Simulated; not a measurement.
# Charge state −1 of Ba_B in BP (F-43m), part 2 of 2

Wanted: the geometry of Ba_B at charge −1 in BP (F-43m), and the states that it brings. We take a cell of 54 host atoms with 1 B taken out and 1 Ba put in.

Plane-wave PAW DFT, r2SCAN; relaxation and single points of a defect supercell at fixed charge in a uniform background.

So far: The structure; Relaxation, r2SCAN.

**2. Relaxation, r2SCAN (continued)**

Level of this step: plane-wave PAW DFT, r2SCAN; relaxation of all atoms of a defect supercell at fixed charge in a uniform background; PAW set soft_1.

Relaxation path:

```
step  energy less that of the first step (eV)  largest force component (eV/Å)
   1                                   0.0000                         12.3085
   2                                 -11.0998                          6.7894
   3                                 -17.5386                          3.7716
   4                                 -20.3477                          1.6614
   5                                 -21.2265                          0.5055
   6                                 -21.3221                          0.2981
   7                                 -21.4532                          0.2763
   8                                 -21.4727                          0.3560
   9                                 -21.5083                          0.1956
  10                                 -21.5070                          0.2757
  11                                 -21.5255                          0.0617
  12                                 -21.5262                          0.0406
  13                                 -21.5268                          0.0166
```

Relaxation step 10 was tried and not accepted.

The atoms that moved most (Å, from the sites as typed, ahead of the random displacement, the mean shift of all atoms taken out):

```
atom      dx      dy      dz  length
 P22  -0.479  -0.481  -0.557   0.878
 P28   0.505  -0.414   0.434   0.784
 P40  -0.409   0.506   0.430   0.780
Ba47  -0.357  -0.360   0.267   0.573
 P24   0.122   0.123  -0.113   0.207
 B11   0.068   0.043   0.015   0.081
 B53   0.042   0.067   0.015   0.081
 B45  -0.053  -0.055  -0.022   0.079
```

The largest force component ends at 0.0166 eV/Å, within the tolerance of 0.02 eV/Å. The energy fell by 21.53 eV, counted from the randomly displaced start.

Neighbours of Ba47 at the end:

```
atom  distance (Å)
 P22         2.643
 P28         2.662
 P40         2.663
 P24         2.741
 B45         2.792
 B51         2.850
  B9         2.852
 B29         3.233
 B41         3.236
 P26         3.243
 P38         3.246
```

**3. Single point**

This run also reports how far each state near the gap is spread, and the spin density at the nuclei.

Contents of qm1_M2.point/input.yaml:

```yaml
crystal:
  checkpoint: "../qm1_M2.relax.run"
  host: checkpoint
total_charge: -1
basis:
  ecutwfc: 500
  xc_grid: 2
hamiltonian:
  xc: r2scan
  pseudopotentials: { kind: paw, paw: { folder: soft_1 } }
kpoints:
  mp_grid: { grid: [2, 2, 2], shift: [0.5, 0.5, 0.5] }
magnetization:
  spin_polarized: true
  initial_magnetization: 2
  spin_locking: { lock_magnetization: hard }
scf:
  occupations: { method: fixed }
  max_iter: 80
output:
  forces: true
  eigenvalues: true
  charged_corrections:
    epsilon: 9.31
    static_epsilon: 9.42
    defect_position: [0.666667, 0.333333, 0.666667]
  eigenstates: { localisation: true }
  populations: true
  efg: {}
checkpoint:
  read: "../qm1_M2.relax.run"
  write: "../qm1_M2.point.run"
  compress: false
  write_wavefunctions: false
  write_every: 100000
```

The run is started by

```sh
> dft run input.yaml --threads 4 --pin off --max-ram 7536MiB --backend cpu --events-out ev --progress --plain --runs-dir out
```

Numbers of over 12 decimals in the logs are rounded to 6 here.

Log:

```text
[...]
crystal.checkpoint: the structure is that of <dir>, a `relax` run, at its step 13: its result, under r2scan at a charge of -1 e; 54 atoms read, 0 with a starting moment; crystal.structure_sha256 for this input is
Ba: output.efg is read without spin–orbit coupling, which moves field gradients at and beside such atoms by some per cent and up to a factor of two; PAW files take it under magnetization.noncollinear and magnetization.spin_orbit
[...]
Crystal: 54 atoms, lattice volume = 630.129 Å³
Basis set: ecut = 500 eV, 16049 PW (Γ), exchange–correlation on 144×144×144 points (8 copies of the dense FFT grid, shifted against one another)
Bands: 167, of which v1, the nominal top of the filled ones, is band 112 counted from 1 (111 counted from 0)
Symmetry: 1 space group operations
[...]
k-points: 4 of 8 (time reversal used)
[...]
Stability of the state it starts from, as read at its close in the collinear treatment: not read, because the mixer in use, unlike msr1, does not test its closes by its own steps (another_mixer); its run was given moments
Starting moments: Σ|m| = 2 μB on 54 of 54 sites; this step starts from the density that it was given
[...]
SCF iter   1: F=—  HF=-30537.684967 eV  |F-HF|=—  |Δ(HF+E_count)|=         —  Δρ=3.42e-7 (↑3.27e-7 ↓3.42e-7)  dr2=2.55e-9  dr2_τ=1.66e-11  dr2_m=2.40e-11  M=2.000 μB ∫|m|=2.033 μB  β_m=1.20  ethr=3.60e-12  ⟨swp⟩=3.5  Hψ=3149  notcnv=0
[...]
SCF iter   2: F=-30537.684967 eV  HF=-30537.684967 eV  |F-HF|=2.58e-10  |Δ(HF+E_count)|=  4.37e-10  Δρ=2.52e-7 (↑2.51e-7 ↓2.52e-7)  dr2=1.48e-9  dr2_τ=8.98e-12  dr2_m=2.75e-12  M=2.000 μB ∫|m|=2.033 μB  ethr=1.14e-12  ⟨swp⟩=2.0  Hψ=1713  notcnv=0
SCF 1 converged in 2 iterations: F = -30537.684967 eV  dr2 = 1.48e-9
[...]
this state was not tested for a lower state beside it, because the mixer in use, unlike msr1, does not test its closes by its own steps (another_mixer; see scf.mixing.algorithm and scf.lower_state_search)
SCF converged after 2 iterations
Magnetization: 2.0000 μB (113.0000 up, 111.0000 down)
Absolute magnetization: 2.0340 μB (∫|ρ↑−ρ↓|, with the PAW one-centre terms)
[...]
Per-site moments (μB) at R_I (Å): [(0.00657507, 0.808686), (0.0096968, 0.788493), (0.00411772, 0.806792), [... 51 left out ...]
Free energy (F): -30537.684967 eV
[...]
Internal energy: -30537.684967 eV  (E = F + TS)
E sigma→0 (E₀):  -30537.684967 eV
Fermi energy:    11.032696 (↑ 11.646389, ↓ 10.374323) eV
[...]
--- Forces (eV/Å), atoms counted from 1 ---
  atom   1  B      0.00130796    -0.00000182    -0.00241703
  atom   2  P     -0.00366282     0.00581041    -0.00180995
  [... 19 atoms left out ...]
  atom  22  P      0.00204492     0.01655939    -0.00895315
  [... 1 atom left out ...]
  atom  24  P      0.00276944    -0.00426183    -0.00280499
  atom  25  B     -0.00330683     0.00593378     0.00185318
  [... 2 atoms left out ...]
  atom  28  P     -0.00006744     0.00629447     0.00292952
  atom  29  B      0.00174194     0.00233134    -0.00366875
  [... 5 atoms left out ...]
  atom  35  B      0.00348778    -0.00342355    -0.00561907
  [... 1 atom left out ...]
  atom  37  B     -0.00080737    -0.00106673     0.00111012
  [... 2 atoms left out ...]
  atom  40  P     -0.00702676    -0.01404472     0.01050576
  [... 2 atoms left out ...]
  atom  43  B      0.00022145    -0.00315471     0.00090273
  [... 3 atoms left out ...]
  atom  47  Ba    -0.00276266    -0.00020539     0.00254945
  [... 7 atoms left out ...]
  max |Σ_I F_I| component: 5.46e-3 eV/Å
--- PAW observables at the nuclei: V_zz in 10²¹ V/m², potentials from the cell's mean, atoms counted from 1 ---
  [... 42 lines on atoms farther from the defect left out ...]
  atom  22  P  V_zz =    -6.901216   η = 0.1496   by run symmetry: allowed
            electrostatic potential = -1496.755384 V   contact ρ = 16086.215160 e/Å³   contact ρ_s (e/Å³): all electrons +0.834353, valence +0.793958
  [... 2 lines on atoms farther from the defect left out ...]
  atom  24  P  V_zz =    -9.128249   η = 0.0202   by run symmetry: allowed
[...]
atom  25  B  V_zz =    -0.297100   η = 0.5808   by run symmetry: allowed
[...]
atom  28  P  V_zz =    -5.414008   η = 0.2706   by run symmetry: allowed
[...]
atom  29  B  V_zz =    +0.297476   η = 0.4267   by run symmetry: allowed
[...]
atom  35  B  V_zz =    +0.277424   η = 0.5389   by run symmetry: allowed
[...]
atom  37  B  V_zz =    -0.296527   η = 0.5828   by run symmetry: allowed
[...]
atom  40  P  V_zz =    -5.404502   η = 0.2838   by run symmetry: allowed
[...]
atom  43  B  V_zz =    -0.354592   η = 0.3594   by run symmetry: allowed
[...]
atom  47  Ba V_zz =    -9.689814   η = 0.2108   by run symmetry: allowed
[...]
--- Charged-cell corrections in eV (Makov–Payne, q = -1.000 e, ε = 9.310 of the electrons, 9.420 with the ions) ---
[...]
E_corr1          = +0.260537  (monopole, q²α_M/2εL)
  F Makov-Payne    = n/a  (the rows are of the electrons' constant alone; dft place-levels tells what screens the charge)
[...]
--- Band table (eV; the first three rows and the last of 8) ---
[...]
[... further k-points left out ...]
--- Löwdin populations: 54 sites ---
  site symbol       q [e]    m [muB]
     0      B      3.6572     0.0191
     1      P      4.2418     0.0151
  [... 19 atoms left out ...]
    21      P      4.6722     0.1280
  [... 1 atom left out ...]
    23      P      4.8363     0.0189
    24      B      3.6884     0.0329
  [... 2 atoms left out ...]
    27      P      4.6558     0.1996
    28      B      3.7334     0.0888
  [... 5 atoms left out ...]
    34      B      3.7130     0.0774
  [... 1 atom left out ...]
    36      B      3.6879     0.0323
  [... 2 atoms left out ...]
    39      P      4.6569     0.1987
  [... 2 atoms left out ...]
    42      B      3.6927     0.0246
  [... 3 atoms left out ...]
    46     Ba      8.0723     0.0173
  [... 7 atoms left out ...]
  spilling = 0.011530 (of n_electrons = 224.000000)
```

The job ended after 23 s (4 threads of Intel Xeon 6975P-C (Granite Rapids), shared host; peak memory 3.1 GiB; 86 s of CPU time).

States next to the filling edge at the first k-point, on the run's own zero (eigenstates.tsv). The participation number counts the atoms that a state is spread over, of 54; bands count from 0.

```
spin  band  energy (eV)  occupation  participation  largest share on  share
down   105        8.700        1.00           41.8               B53   0.04
down   106        8.875        1.00           18.2               P24   0.15
down   107        9.025        1.00           42.8               P40   0.05
down   108        9.235        1.00           49.2               P28   0.03
down   109        9.957        1.00           17.8               P22   0.16
down   110       10.137        1.00           26.2               P24   0.10
down   111       10.419        0.00           22.0               P40   0.11
down   112       11.607        0.00           50.8               P20   0.03
down   113       11.619        0.00           48.4               P40   0.03
down   114       11.668        0.00           48.3               P22   0.04
down   115       11.910        0.00           44.4               P48   0.04
  up   107        8.963        1.00           40.2               P24   0.07
  up   108        9.158        1.00           48.0               P28   0.04
  up   109        9.770        1.00           15.0               P22   0.21
  up   110       10.006        1.00           18.1               P24   0.18
  up   111       10.076        1.00           22.9               P40   0.11
  up   112       11.517        1.00           50.3               P20   0.03
  up   113       11.554        0.00           48.7               P40   0.04
  up   114       11.591        0.00           47.8               P22   0.04
  up   115       11.848        0.00           44.8               P48   0.04
  up   116       11.878        0.00           43.7               P38   0.03
  up   117       12.068        0.00           44.8               P48   0.04
```

Under r2SCAN at the first k-point of a 2×2×2 shifted mesh, the highest filled state is spin up, spread over 50 of 54 atoms, and the lowest empty one, 1.10 eV below it, is spin down, spread over 22 of 54 atoms.

Löwdin populations of the atoms near the centre, and their excess over far atoms of the same element, which can also hold differences between inequivalent host sites (the log counts sites from 0):

```
atom  distance from the centre (Å)  electrons  excess
Ba47                          0.57      8.072       -
 P24                          2.18      4.836   0.560
 P28                          2.74      4.656   0.379
 P40                          2.75      4.657   0.380
 P22                          2.84      4.672   0.395
 B25                          3.23      3.688   0.032
 B29                          3.23      3.733   0.077
 B35                          3.23      3.713   0.057
```

The largest moments in the atoms' spheres: P28 0.06, P40 0.06, P22 0.04, B41 0.04, B29 0.04, B35 0.04 μB.

Isotropic hyperfine couplings from the contact spin densities (Fermi contact term with core polarisation, no dipolar part), the largest:

```
atom  isotope  distance from the centre (Å)  contact spin density (e/Å³)  A (MHz)
 P28      31P                          2.74                         1.35    181.0
 P40      31P                          2.75                         1.34    180.3
 P22      31P                          2.84                        0.834    112.0
 P20      31P                          4.91                        0.785    105.3
 P34      31P                          4.94                        0.747    100.2
 P16      31P                          4.93                        0.615     82.6
  P4      31P                          4.93                        0.560     75.2
  P2      31P                          4.92                        0.536     71.9
 P46      31P                          3.76                        0.522     70.0
  P6      31P                          3.77                        0.429     57.6
```

From the caveats of place-levels on the r2SCAN run of this state at a 2×2×2 shifted mesh, each cut to its opening words:

- charge −1 (2 μB): it parts from the run at its places by a charge that spreads by about 3.4 Å along one vector (1.4 Å or more is wide), by its potential at epsilon 9.31, taken [...]
- charge −1 (2 μB): its moments are held at its close (magnetization.spin_locking), by a field of 0.549 eV a Bohr magneton, and its energy and levels are of the state that this [...]
- charge −1 (2 μB): filled levels lie above empty ones at the fixed electron count
- charge −1 (2 μB): flagged: stability check not made

**4. Results**

| Item | Value |
| --- | --- |
| charge | −1 |
| total moment | 2.00 μB, locked in the input |
| energy over the lowest state of this charge, uncorrected | 1.00 eV |
| energy gained in the first finished relaxation of this state as set up | 21.53 eV, from the randomly displaced start |
| largest displacement from the ideal sites | 0.88 Å |
| neighbours of Ba47 | P 2.64, P 2.66, P 2.66, P 2.74, B 2.79, B 2.85, B 2.85 Å |
| move of Ba47 off its site | 0.57 Å |
| highest filled state at the first k-point | spin up, spread over 50 of 54 atoms |
| lowest empty state at the first k-point | 1.10 eV below it, spin down, spread over 22 of 54 atoms |

**Reading.** At charge −1 the cell relaxes by 21.53 eV from its start (a figure that depends in part on that start) in its first finished relaxation; after the last one (r2SCAN) atoms stand up to 0.88 Å from the ideal sites; at the first k-point the highest filled state is spread over 50 of 54 atoms and the lowest empty one lies 1.10 eV below it. place-levels (r2SCAN) holds charge −1 at 0 μB (lowest) and 2 μB (0.99 eV over the lowest), and puts (0/−1) at 1.04 eV above the valence top, with a gap of 1.41 eV. Another run of this charge, with another spin or start, lies 1.00 eV lower under r2SCAN at a 2×2×2 shifted mesh, so this is not the ground state. The energy fell by 21.527 eV from the randomly displaced start; against the sites as typed, P22 ends farthest off, by 0.88 Å, once the mean shift is taken out. Under r2SCAN the spin or a carrier reads as spread out; as far as it is, those hyperfine couplings shrink as the cell grows and aren't those of a centre alone. What this leaves open: r2SCAN makes the gap too small and tends to spread out bound carriers; spin–orbit coupling, which can matter with heavy atoms, is left out.

[Logs are printed without paths, hosts, clocks, repeated set-up lines and the standing remarks that a program may print on its own settings, such as how far it seeks lower states.]

[Hosts, paths, dates, database ids (printed as entryN), source tags and the programs' standing remarks are cut or masked in the printed files.]

[A defect's name tells the site on which it was built; relaxed atoms can leave that site.]

[For some hosts the program warned that the k-mesh of the response run may be too coarse for force constants and the static dielectric constant; such warnings are not shown here.]
